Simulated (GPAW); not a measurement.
# The (100) face of rock-salt HfN (16-atom slab): surface electronic structure

How far below the vacuum do the levels of the (100) face of rock-salt HfN (16-atom slab) lie, and where along the normal do they sit? Spin–orbit coupling is left out of the bands unless a step names it.

Calculated with GPAW 26.7.0; DFT, PBEsol, PAW datasets of GPAW, plane waves, scalar-relativistic.

## (1) Set-up

The cell holds 16 atoms: 8 Hf and 8 N. Cell: a = 3.190 Å, b = 4.512 Å, c = 28.792 Å, α = 90.0°, β = 90.0°, γ = 135.0°. It derives from HfN. How the cell was made: stoichiometric; both faces alike; atoms in the cell: 16. Regions: L1, 2 atoms (1 N and 1 Hf); L2, 2 atoms (1 N and 1 Hf); L3, 2 atoms (1 N and 1 Hf); mid, 4 atoms (2 Hf and 2 N); rest, 6 atoms (3 Hf and 3 N). Vacuum lies along c.

Structure file:

```cif
data_structure
_symmetry_space_group_name_H-M 'P 1'
_symmetry_Int_Tables_number 1
_cell_length_a 3.1905
_cell_length_b 4.5120
_cell_length_c 28.7920
_cell_angle_alpha 90.000
_cell_angle_beta 90.000
_cell_angle_gamma 135.000
_cell_volume 293.08
loop_
_atom_site_label
_atom_site_type_symbol
_atom_site_fract_x
_atom_site_fract_y
_atom_site_fract_z
_atom_site_occupancy
Hf1 Hf 0.00000 0.00000 0.77424 1
N2 N 0.00000 0.50000 0.77424 1
Hf3 Hf 0.00000 0.50000 0.69589 1
N4 N 0.00000 0.00000 0.69589 1
Hf5 Hf 0.00000 0.00000 0.61753 1
N6 N 0.00000 0.50000 0.61753 1
Hf7 Hf 0.00000 0.50000 0.53918 1
N8 N 0.00000 0.00000 0.53918 1
Hf9 Hf 0.00000 0.00000 0.46082 1
N10 N 0.00000 0.50000 0.46082 1
Hf11 Hf 0.00000 0.50000 0.38247 1
N12 N 0.00000 0.00000 0.38247 1
Hf13 Hf 0.00000 0.00000 0.30411 1
N14 N 0.00000 0.50000 0.30411 1
Hf15 Hf 0.00000 0.50000 0.22576 1
N16 N 0.00000 0.00000 0.22576 1
```

## (2) Relaxing the atoms

Levels and vacuum steps follow bond lengths, so the atoms are relaxed first. 4 atoms are held to stand for the bulk.

run.py reads:

```python
import json
import numpy as np
from ase import Atoms
from ase.parallel import paropen
from gpaw import GPAW, PW, FermiDirac, Mixer, MixerDif, setup_paths
from ase.constraints import FixAtoms
from ase.optimize import BFGS

setup_paths.insert(0, '.')
atoms = Atoms(['Hf', 'N', 'Hf', 'N', 'Hf', 'N', 'Hf', 'N', 'Hf', 'N', 'Hf', 'N', 'Hf', 'N', 'Hf', 'N'],
              cell=[[3.190466, 0.0, 0.0], [-3.190466, 3.190466, 0.0], [0.0, 0.0, 28.792]],
              scaled_positions=[[1.0, 1.0, 0.774243], [1.0, 0.5, 0.774243], [1.0, 0.5, 0.695888], [1.0, 1.0, 0.695888], [1.0, 1.0, 0.617533], [1.0, 0.5, 0.617533], [1.0, 0.5, 0.539178], [1.0, 1.0, 0.539178], [1.0, 1.0, 0.460822], [1.0, 0.5, 0.460822], [1.0, 0.5, 0.382467], [1.0, 1.0, 0.382467], [1.0, 1.0, 0.304112], [1.0, 0.5, 0.304112], [1.0, 0.5, 0.225757], [1.0, 1.0, 0.225757]],
              pbc=(True, True, True))
params = dict(mode=PW(500),
              xc='PBEsol',
              kpts={'size': (10, 10, 1), 'gamma': True},
              occupations=FermiDirac(0.02),
              nbands=-13,
              maxiter=200,
              txt='gs.txt',
              mixer=Mixer(0.05, 8, 80))
atoms.set_constraint(FixAtoms([6, 7, 8, 9]))
atoms.calc = calc = GPAW(**params)
opt = BFGS(atoms, trajectory='relax.traj', logfile='relax.log')
done = opt.run(fmax=0.03, steps=45)
atoms.get_potential_energy()
ef = calc.get_fermi_level()
nk, ns = len(calc.get_ibz_k_points()), calc.get_number_of_spins()
out = dict(free=atoms.get_potential_energy(force_consistent=True), ef=ef, nel=calc.get_number_of_electrons(), cell=atoms.cell[:], frac=atoms.get_scaled_positions(wrap=False),
           eig=[[calc.get_eigenvalues(k, s) for k in range(nk)] for s in range(ns)], forces=atoms.get_forces(apply_constraint=False), done=bool(done))
out['v'] = calc.get_electrostatic_potential().mean(axis=(0, 1))
with paropen('out.json', 'w') as f:
    json.dump(out, f, default=lambda a: a.tolist())
```

On the command line:

```console
> gpaw-setup -f PBEsol Hf > setup.log
> gpaw-setup -f PBEsol N > setup.log
> OMP_NUM_THREADS=1 mpirun -n 4 gpaw python run.py > run.log
```

What it wrote:

```text
__  _  _
 | _ |_)|_||  |
 |__||  | ||/\| - 26.7.0

units:  Angstrom and eV
cores:  4
OpenMP: True

Versions:

Paths:

Git-hashes:

OMP_NUM_THREADS: 1

Environment variables:
  GPAW_CPUPY:          False
  GPAW_DEBUG:          False
  GPAW_MPI_BACKEND:    cgpaw
  GPAW_MPI_OPTIONS:    None
  GPAW_NO_C_EXTENSION: False
  GPAW_NO_GPU_MPI:     False
  GPAW_TRACE:          False
  GPAW_USE_GPUS:       False

Input parameters:
  mode=PW(ecut=500.0),
  kpts=MonkhorstPack(size=(10, 10, 1), gamma=True),
  maxiter=200,
  mixer=Pulay(name='pulay', nmaxold=8, beta=0.05, weight=80, sigma=0.015, g_ss=None),
  nbands=-13,
  occupations=Occupations(name='fermi-dirac', width=0.02, fixmagmom=False),
  xc=XC(name='PBEsol')

Diagonalizing LCAO Hamiltonian
Converting LCAO to pw mode

        Hf
           N

        N
           Hf

        Hf
           N

        N
           Hf
        Hf
           N

        N
           Hf

        Hf
           N

        N
           Hf

Atoms  # Å, Bohr magnetons
|    | symbol |        x |        y |         z |    initial magnetic moments |
|----|--------|----------|----------|-----------|-----------------------------|
|  0 |     Hf | 0.000000 | 3.190466 | 22.292004 | ( 0.0000,  0.0000,  0.0000) |
|  1 |      N | 1.595233 | 1.595233 | 22.292004 | ( 0.0000,  0.0000,  0.0000) |
|  2 |     Hf | 1.595233 | 1.595233 | 20.036007 | ( 0.0000,  0.0000,  0.0000) |
|  3 |      N | 0.000000 | 3.190466 | 20.036007 | ( 0.0000,  0.0000,  0.0000) |
|  4 |     Hf | 0.000000 | 3.190466 | 17.780010 | ( 0.0000,  0.0000,  0.0000) |
|  5 |      N | 1.595233 | 1.595233 | 17.780010 | ( 0.0000,  0.0000,  0.0000) |
|  6 |     Hf | 1.595233 | 1.595233 | 15.524013 | ( 0.0000,  0.0000,  0.0000) |
|  7 |      N | 0.000000 | 3.190466 | 15.524013 | ( 0.0000,  0.0000,  0.0000) |
|  8 |     Hf | 0.000000 | 3.190466 | 13.267987 | ( 0.0000,  0.0000,  0.0000) |
|  9 |      N | 1.595233 | 1.595233 | 13.267987 | ( 0.0000,  0.0000,  0.0000) |
| 10 |     Hf | 1.595233 | 1.595233 | 11.011990 | ( 0.0000,  0.0000,  0.0000) |
| 11 |      N | 0.000000 | 3.190466 | 11.011990 | ( 0.0000,  0.0000,  0.0000) |
| 12 |     Hf | 0.000000 | 3.190466 |  8.755993 | ( 0.0000,  0.0000,  0.0000) |
| 13 |      N | 1.595233 | 1.595233 |  8.755993 | ( 0.0000,  0.0000,  0.0000) |
| 14 |     Hf | 1.595233 | 1.595233 |  6.499996 | ( 0.0000,  0.0000,  0.0000) |
| 15 |      N | 0.000000 | 3.190466 |  6.499996 | ( 0.0000,  0.0000,  0.0000) |

Unit cell  # Å
| periodic |         x |        y |         z |   lengths |     angles |
|----------|-----------|----------|-----------|-----------|------------|
|      yes |  3.190466 | 0.000000 |  0.000000 |  3.190466 |  90.000000 |
|      yes | -3.190466 | 3.190466 |  0.000000 |  4.512000 |  90.000000 |
|      yes |  0.000000 | 0.000000 | 28.792000 | 28.792000 | 135.000000 |

Number of symmetries: 4
Symmetry operations  # r_c * U_cc + t_c -> r_c
|   | kind |            matrix            |
|---|------|------------------------------|
| 0 |  σ   |  1, 1, 0,  0,-1, 0,  0, 0, 1 |
| 1 |  E   |  1, 0, 0,  0, 1, 0,  0, 0, 1 |
| 2 |  C2  | -1, 0, 0,  0,-1, 0,  0, 0, 1 |
| 3 |  σ   | -1,-1, 0,  0, 1, 0,  0, 0, 1 |

BZ-sampling:
  Number of BZ points: 100
  Number of IBZ points: 31

  Monkhorst-Pack size: [10, 10, 1]
  Monkhorst-Pack shift: [0.05, 0.05, 0.0]

K-points  # in reciprocal-cell coordinates
|     |                                coordinates |     weight |
|-----|--------------------------------------------|------------|
|   0 | (  0.00000000,   0.00000000,   0.00000000) | 0.01000000 |
|   1 | (  0.10000000,  -0.20000000,   0.00000000) | 0.02000000 |
|   2 | (  0.10000000,  -0.10000000,   0.00000000) | 0.04000000 |
|   3 | (  0.10000000,   0.00000000,   0.00000000) | 0.02000000 |
|   4 | (  0.20000000,  -0.40000000,   0.00000000) | 0.02000000 |
|   5 | (  0.20000000,  -0.30000000,   0.00000000) | 0.04000000 |
|   6 | (  0.20000000,  -0.20000000,   0.00000000) | 0.04000000 |
|   7 | (  0.20000000,  -0.10000000,   0.00000000) | 0.04000000 |
|   8 | (  0.20000000,   0.00000000,   0.00000000) | 0.02000000 |
|   9 | (  0.30000000,  -0.40000000,   0.00000000) | 0.04000000 |
| ... |                                            |            |
|  30 | (  0.50000000,   0.50000000,   0.00000000) | 0.02000000 |

Plane wave coefficients: 7520
Cutoff: 500.0 eV

Spin-components: 1 (collinear spins)
Bands:           81
Projectors:      88
Spin-degeneracy: 2
Datatype:        complex128

  Storage: CPU
  Wave functions: 296_217_648 bytes (74_054_412 per core)
  Projectors: 131_652_288 bytes (32_913_072 per core)

Parallelization:
  kpt:    4
  domain: 1
  band:   1

Density:
  Valence electrons: 136.0
  Components: 1
  Grid points: [ 24  24 150]
  Charge: 0.0  # |e|

Potential:
  Grid points: [ 24  24 150]

species:
  Hf:
    name:    Hafnium
    Z:       72.0
    valence: 12
    core:    60
    charge:  0.0  # [|e|]
    compensation charges:
      type: gauss
      rc: 0.41  # [Å]
      lmax: 2
    cutoffs:
      filter: 2.36  # [Å]
      core: 4.02  # [Å]
    projectors
    | kind |    occ | energy [eV] | rcut [Å] |
    |------|--------|-------------|----------|
    |   5s |  2.000 |     -66.855 |    1.397 |
    |   6s |  2.000 |      -5.120 |    1.397 |
    |   5p |  6.000 |     -35.615 |    1.307 |
    |   6p |  0.000 |      -1.375 |    1.307 |
    |   5d |  2.000 |      -2.724 |    1.334 |
    |    d |        |      24.487 |    1.334 |

    Using partial waves for Hf as LCAO basis

  N:
    name:    Nitrogen
    Z:       7.0
    valence: 5
    core:    2
    charge:  0.0  # [|e|]
    compensation charges:
      type: gauss
      rc: 0.18  # [Å]
      lmax: 2
    cutoffs:
      filter: 1.11  # [Å]
      core: 0.96  # [Å]
    projectors
    | kind |    occ | energy [eV] | rcut [Å] |
    |------|--------|-------------|----------|
    |   2s |  2.000 |     -18.455 |    0.603 |
    |   2p |  3.000 |      -7.035 |    0.529 |
    |    s |        |       8.756 |    0.603 |
    |    p |        |      20.177 |    0.529 |
    |    d |        |       0.000 |    0.577 |

    Using partial waves for N as LCAO basis

Reference energy: -3289906.763257  # eV

eigensolver:
  PPCG
  Converge bands: occupied
  niter=2

density mixing:
  Pulay-Mixer
  Linear mixing parameters: 0.05
  Old densities: 8
  Fourier metric: weight=80, sigma=0.015

occupation numbers:
  Fermi-Dirac:
    width: 0.0200  # eV

poisson solver:
  ecut: 4000.0  # eV

xc functional:
  name: PBEsol with 2 nearest neighbor stencil

Initialization done in: 11.814 s

convergence criteria:
[...]
Entropy:          -0.005848
  Spinorbit:         0.000000
  ----------------------------
  Free energy:    -157.158576
  Extrapolated:   -157.155652

dipole moment: (-78.013128, -78.012936, 0.001767)  # |e|*Ang

Fermi level: 7.771
Eigenvalues  # (at kpt = [0.000, 0.000, 0.000])
| band index |      eig [eV] | occ [0-2] |
|------------|---------------|-----------|
[...]
|        ... |               |           |
[...]
No gap
No difference between direct/indirect transitions

Forces  # eV/Ang
|        x |        y |        z |
|----------|----------|----------|
[...]
Force computation time: 1.982  # s

        Hf N

[...]
N
           Hf

        Hf
           N

        N
           Hf

        Hf
           N

        N  Hf

Atoms  # Å, Bohr magnetons
|    | symbol |         x |        y |         z |    initial magnetic moments |
|----|--------|-----------|----------|-----------|-----------------------------|
[...]
Unit cell  # Å
| periodic |         x |        y |         z |   lengths |     angles |
|----------|-----------|----------|-----------|-----------|------------|
|      yes |  3.190466 | 0.000000 |  0.000000 |  3.190466 |  90.000000 |
|      yes | -3.190466 | 3.190466 |  0.000000 |  4.512000 |  90.000000 |
|      yes |  0.000000 | 0.000000 | 28.792000 | 28.792000 | 135.000000 |

Initialization done in: 2.565 s

convergence criteria:
- Maximum [total energy] change in last 3 cyles: 0.0005 eV / valence electron
- Maximum integral of absolute [dens]ity change: 0.0001 electrons / valence electron
- Maximum integral of absolute [eigenst]ate change: 4e-08 eV^2 / valence electron
maximum number of iterations: 200

SCF iterations
|iter     |     time |      energy | eigst |  dens |
|---------|----------|-------------|-------|-------|
|iter:   1|    2270s | -157.157717c| -3.67 |       |
[...]
|iter:   4|    2319s | -157.156227c| -5.58 | -3.46 |
|iter:   5|    2336s | -157.156076c| -4.99 | -3.50 |
|iter:   6|    2353s | -157.156072c| -5.82 | -3.81 |
|iter:   7|    2370s | -157.156063c| -6.21 | -3.88 |
|iter:   8|    2387s | -157.156062c| -6.54 | -4.07c|
|iter:   9|    2403s | -157.156060c| -7.34 | -4.20c|
|iter:  10|    2420s | -157.156061c| -7.20 | -4.32c|
|iter:  11|    2436s | -157.156060c| -7.53c| -4.66c|

Converged in 11 steps
SCF loop duration: 180.146 s (16.377 s/step)
Energy contributions relative to reference atoms: (reference = -3289906.763257)

Energy contributions:
  Kinetic:         117.620162
  Coulomb:        -118.408054
  Zero:             -3.408680
  External:          0.000000
  Xc:             -152.956567
  Entropy:          -0.005843
  Spinorbit:         0.000000
  ----------------------------
  Free energy:    -157.158982
  Extrapolated:   -157.156060

dipole moment: (-78.013273, -78.013063, 0.001879)  # |e|*Ang

Fermi level: 7.770
Eigenvalues  # (at kpt = [0.000, 0.000, 0.000])
| band index |      eig [eV] | occ [0-2] |
|------------|---------------|-----------|
[...]
|        ... |               |           |
[...]
No gap
No difference between direct/indirect transitions

Forces  # eV/Ang
|        x |        y |        z |
|----------|----------|----------|
[...]
Force computation time: 2.142  # s

        Hf N

        N  Hf

        Hf
           N

        N
           Hf

        Hf
           N

        N
           Hf

        Hf N

        N  Hf

Atoms  # Å, Bohr magnetons
|    | symbol |         x |        y |         z |    initial magnetic moments |
|----|--------|-----------|----------|-----------|-----------------------------|
|  0 |     Hf |  0.000000 | 3.190466 | 22.182511 | ( 0.0000,  0.0000,  0.0000) |
|  1 |      N |  1.595233 | 1.595233 | 22.375438 | ( 0.0000,  0.0000,  0.0000) |
|  2 |     Hf |  1.595233 | 1.595233 | 20.028763 | ( 0.0000,  0.0000,  0.0000) |
|  3 |      N |  0.000000 | 3.190466 | 20.042137 | ( 0.0000,  0.0000,  0.0000) |
|  4 |     Hf |  0.000000 | 3.190466 | 17.794668 | ( 0.0000,  0.0000,  0.0000) |
|  5 |      N |  1.595233 | 1.595233 | 17.769899 | ( 0.0000,  0.0000,  0.0000) |
|  6 |     Hf |  1.595233 | 1.595233 | 15.524013 | ( 0.0000,  0.0000,  0.0000) |
|  7 |      N |  0.000000 | 3.190466 | 15.524013 | ( 0.0000,  0.0000,  0.0000) |
|  8 |     Hf |  0.000000 | 3.190466 | 13.267987 | ( 0.0000,  0.0000,  0.0000) |
|  9 |      N |  1.595233 | 1.595233 | 13.267987 | ( 0.0000,  0.0000,  0.0000) |
| 10 |     Hf |  1.595233 | 1.595233 | 10.997335 | ( 0.0000,  0.0000,  0.0000) |
| 11 |      N |  0.000000 | 3.190466 | 11.022094 | ( 0.0000,  0.0000,  0.0000) |
| 12 |     Hf | -0.000000 | 3.190466 |  8.763233 | ( 0.0000,  0.0000,  0.0000) |
| 13 |      N |  1.595233 | 1.595233 |  8.749862 | ( 0.0000,  0.0000,  0.0000) |
| 14 |     Hf |  1.595233 | 1.595233 |  6.609481 | ( 0.0000,  0.0000,  0.0000) |
| 15 |      N |  0.000000 | 3.190466 |  6.416574 | ( 0.0000,  0.0000,  0.0000) |

Unit cell  # Å
| periodic |         x |        y |         z |   lengths |     angles |
|----------|-----------|----------|-----------|-----------|------------|
|      yes |  3.190466 | 0.000000 |  0.000000 |  3.190466 |  90.000000 |
|      yes | -3.190466 | 3.190466 |  0.000000 |  4.512000 |  90.000000 |
|      yes |  0.000000 | 0.000000 | 28.792000 | 28.792000 | 135.000000 |

Initialization done in: 2.782 s

convergence criteria:
- Maximum [total energy] change in last 3 cyles: 0.0005 eV / valence electron
- Maximum integral of absolute [dens]ity change: 0.0001 electrons / valence electron
- Maximum integral of absolute [eigenst]ate change: 4e-08 eV^2 / valence electron
maximum number of iterations: 200

SCF iterations
|iter     |     time |      energy | eigst |  dens |
|---------|----------|-------------|-------|-------|
|iter:   1|    2456s | -157.156248c| -4.11 |       |
|iter:   2|    2472s | -157.156291c| -5.34 | -3.75 |
|iter:   3|    2489s | -157.156258c| -6.03 | -3.68 |
|iter:   4|    2505s | -157.156237c| -6.64 | -3.77 |
|iter:   5|    2522s | -157.156230c| -6.01 | -3.90 |
|iter:   6|    2538s | -157.156226c| -6.65 | -4.06c|
|iter:   7|    2554s | -157.156225c| -6.62 | -4.16c|
|iter:   8|    2570s | -157.156225c| -7.25 | -4.31c|
|iter:   9|    2577s | -157.156225c| -7.53c| -4.51c|

Converged in 9 steps
SCF loop duration: 136.125 s (15.125 s/step)
Energy contributions relative to reference atoms: (reference = -3289906.763257)

Energy contributions:
  Kinetic:         117.631687
  Coulomb:        -118.418481
  Zero:             -3.408774
  External:          0.000000
  Xc:             -152.957724
  Entropy:          -0.005866
  Spinorbit:         0.000000
  ----------------------------
  Free energy:    -157.159158
  Extrapolated:   -157.156225

dipole moment: (-78.013290, -78.013252, 0.000337)  # |e|*Ang

Fermi level: 7.769
Eigenvalues  # (at kpt = [0.000, 0.000, 0.000])
| band index |      eig [eV] | occ [0-2] |
|------------|---------------|-----------|
[...]
|        ... |               |           |
[...]
|         73 |         7.553 |     2.000 |
|         74 |         8.150 |     0.000 |
|         75 |         8.150 |     0.000 |
|         76 |         8.161 |     0.000 |
|         77 |         8.351 |     0.000 |
|         78 |         9.222 |     0.000 |
|         79 |         9.225 |     0.000 |
|         80 |         9.639 |     0.000 |

No gap
No difference between direct/indirect transitions

Forces  # eV/Ang
|        x |        y |        z |
|----------|----------|----------|
[...]
|  0.00000 |  0.00000 |  0.24218 |  # Hf   8
|  0.00000 |  0.00000 | -0.35565 |  # N    9
| -0.00000 | -0.00000 |  0.01994 |  # Hf  10
| -0.00000 | -0.00000 | -0.00153 |  # N   11
|  0.00000 |  0.00000 |  0.00417 |  # Hf  12
|  0.00000 |  0.00000 | -0.01109 |  # N   13
|  0.00000 |  0.00000 |  0.02775 |  # Hf  14
|  0.00000 |  0.00000 | -0.00223 |  # N   15

Force computation time: 1.947  # s
```

Elapsed: 43 min, on 4 MPI ranks of Arm Neoverse V1, shared host.

Step by step:

| step | energy less that of the first step (eV) | largest force (eV/Å) |
| --- | --- | --- |
| 1 | 0.0000 | 1.6807 |
| 2 | -0.1150 | 1.4303 |
| 3 | -0.1790 | 1.6923 |
| 4 | -0.2973 | 0.4320 |
| 5 | -0.3116 | 0.2577 |
| 6 | -0.3174 | 0.2539 |
| 7 | -0.3220 | 0.1680 |
| 8 | -0.3235 | 0.0756 |
| 9 | -0.3241 | 0.0726 |
| 10 | -0.3245 | 0.0515 |
| 11 | -0.3246 | 0.0278 |

The atoms that moved most (Å):

| atom | dx | dy | dz | length |
| --- | --- | --- | --- | --- |
| Hf1 | 0.000 | 0.000 | -0.109 | 0.109 |
| Hf15 | 0.000 | 0.000 | 0.109 | 0.109 |
| N2 | 0.000 | 0.000 | 0.083 | 0.083 |
| N16 | 0.000 | 0.000 | -0.083 | 0.083 |
| Hf5 | 0.000 | 0.000 | 0.015 | 0.015 |
| Hf11 | 0.000 | 0.000 | -0.015 | 0.015 |
| N6 | 0.000 | 0.000 | -0.010 | 0.010 |
| N12 | 0.000 | 0.000 | 0.010 | 0.010 |

Final coordinates:

```xyz
16
Lattice="3.1905 0.0000 0.0000 -3.1905 3.1905 0.0000 0.0000 0.0000 28.7920" Properties=species:S:1:pos:R:3
Hf    0.0000    3.1905   22.1825
N     1.5952    1.5952   22.3754
Hf    1.5952    1.5952   20.0288
N     0.0000    3.1905   20.0421
Hf    0.0000    3.1905   17.7947
N     1.5952    1.5952   17.7699
Hf    1.5952    1.5952   15.5240
N     0.0000    3.1905   15.5240
Hf    0.0000    3.1905   13.2680
N     1.5952    1.5952   13.2680
Hf    1.5952    1.5952   10.9973
N     0.0000    3.1905   11.0221
Hf    0.0000    3.1905    8.7632
N     1.5952    1.5952    8.7499
Hf    1.5952    1.5952    6.6095
N     0.0000    3.1905    6.4166
```

Numbers from this step:

| Quantity | Value |
| --- | --- |
| free energy | -157.1592 eV |
| Fermi energy | 7.769 eV |
| work function, upper face | 2.387 eV |
| work function, lower face | 2.387 eV |

The relaxation ends 20 meV an atom lower, with a reported largest force of 0.028 eV/Å.

[end of part 1 of 3]

[Logs are printed without paths, hosts, clocks, repeated set-up lines and the standing remarks that a program may print on its own settings, such as how far it seeks lower states.]

[Hosts, paths, dates, database ids (printed as entryN), source tags and the programs' standing remarks are cut or masked in the printed files.]

[Maps of the electrostatic potential energy from the unnamed code leave out the sawtooth potential of an applied field or a dipole correction, so their vacuum need not be flat; work functions include it.]
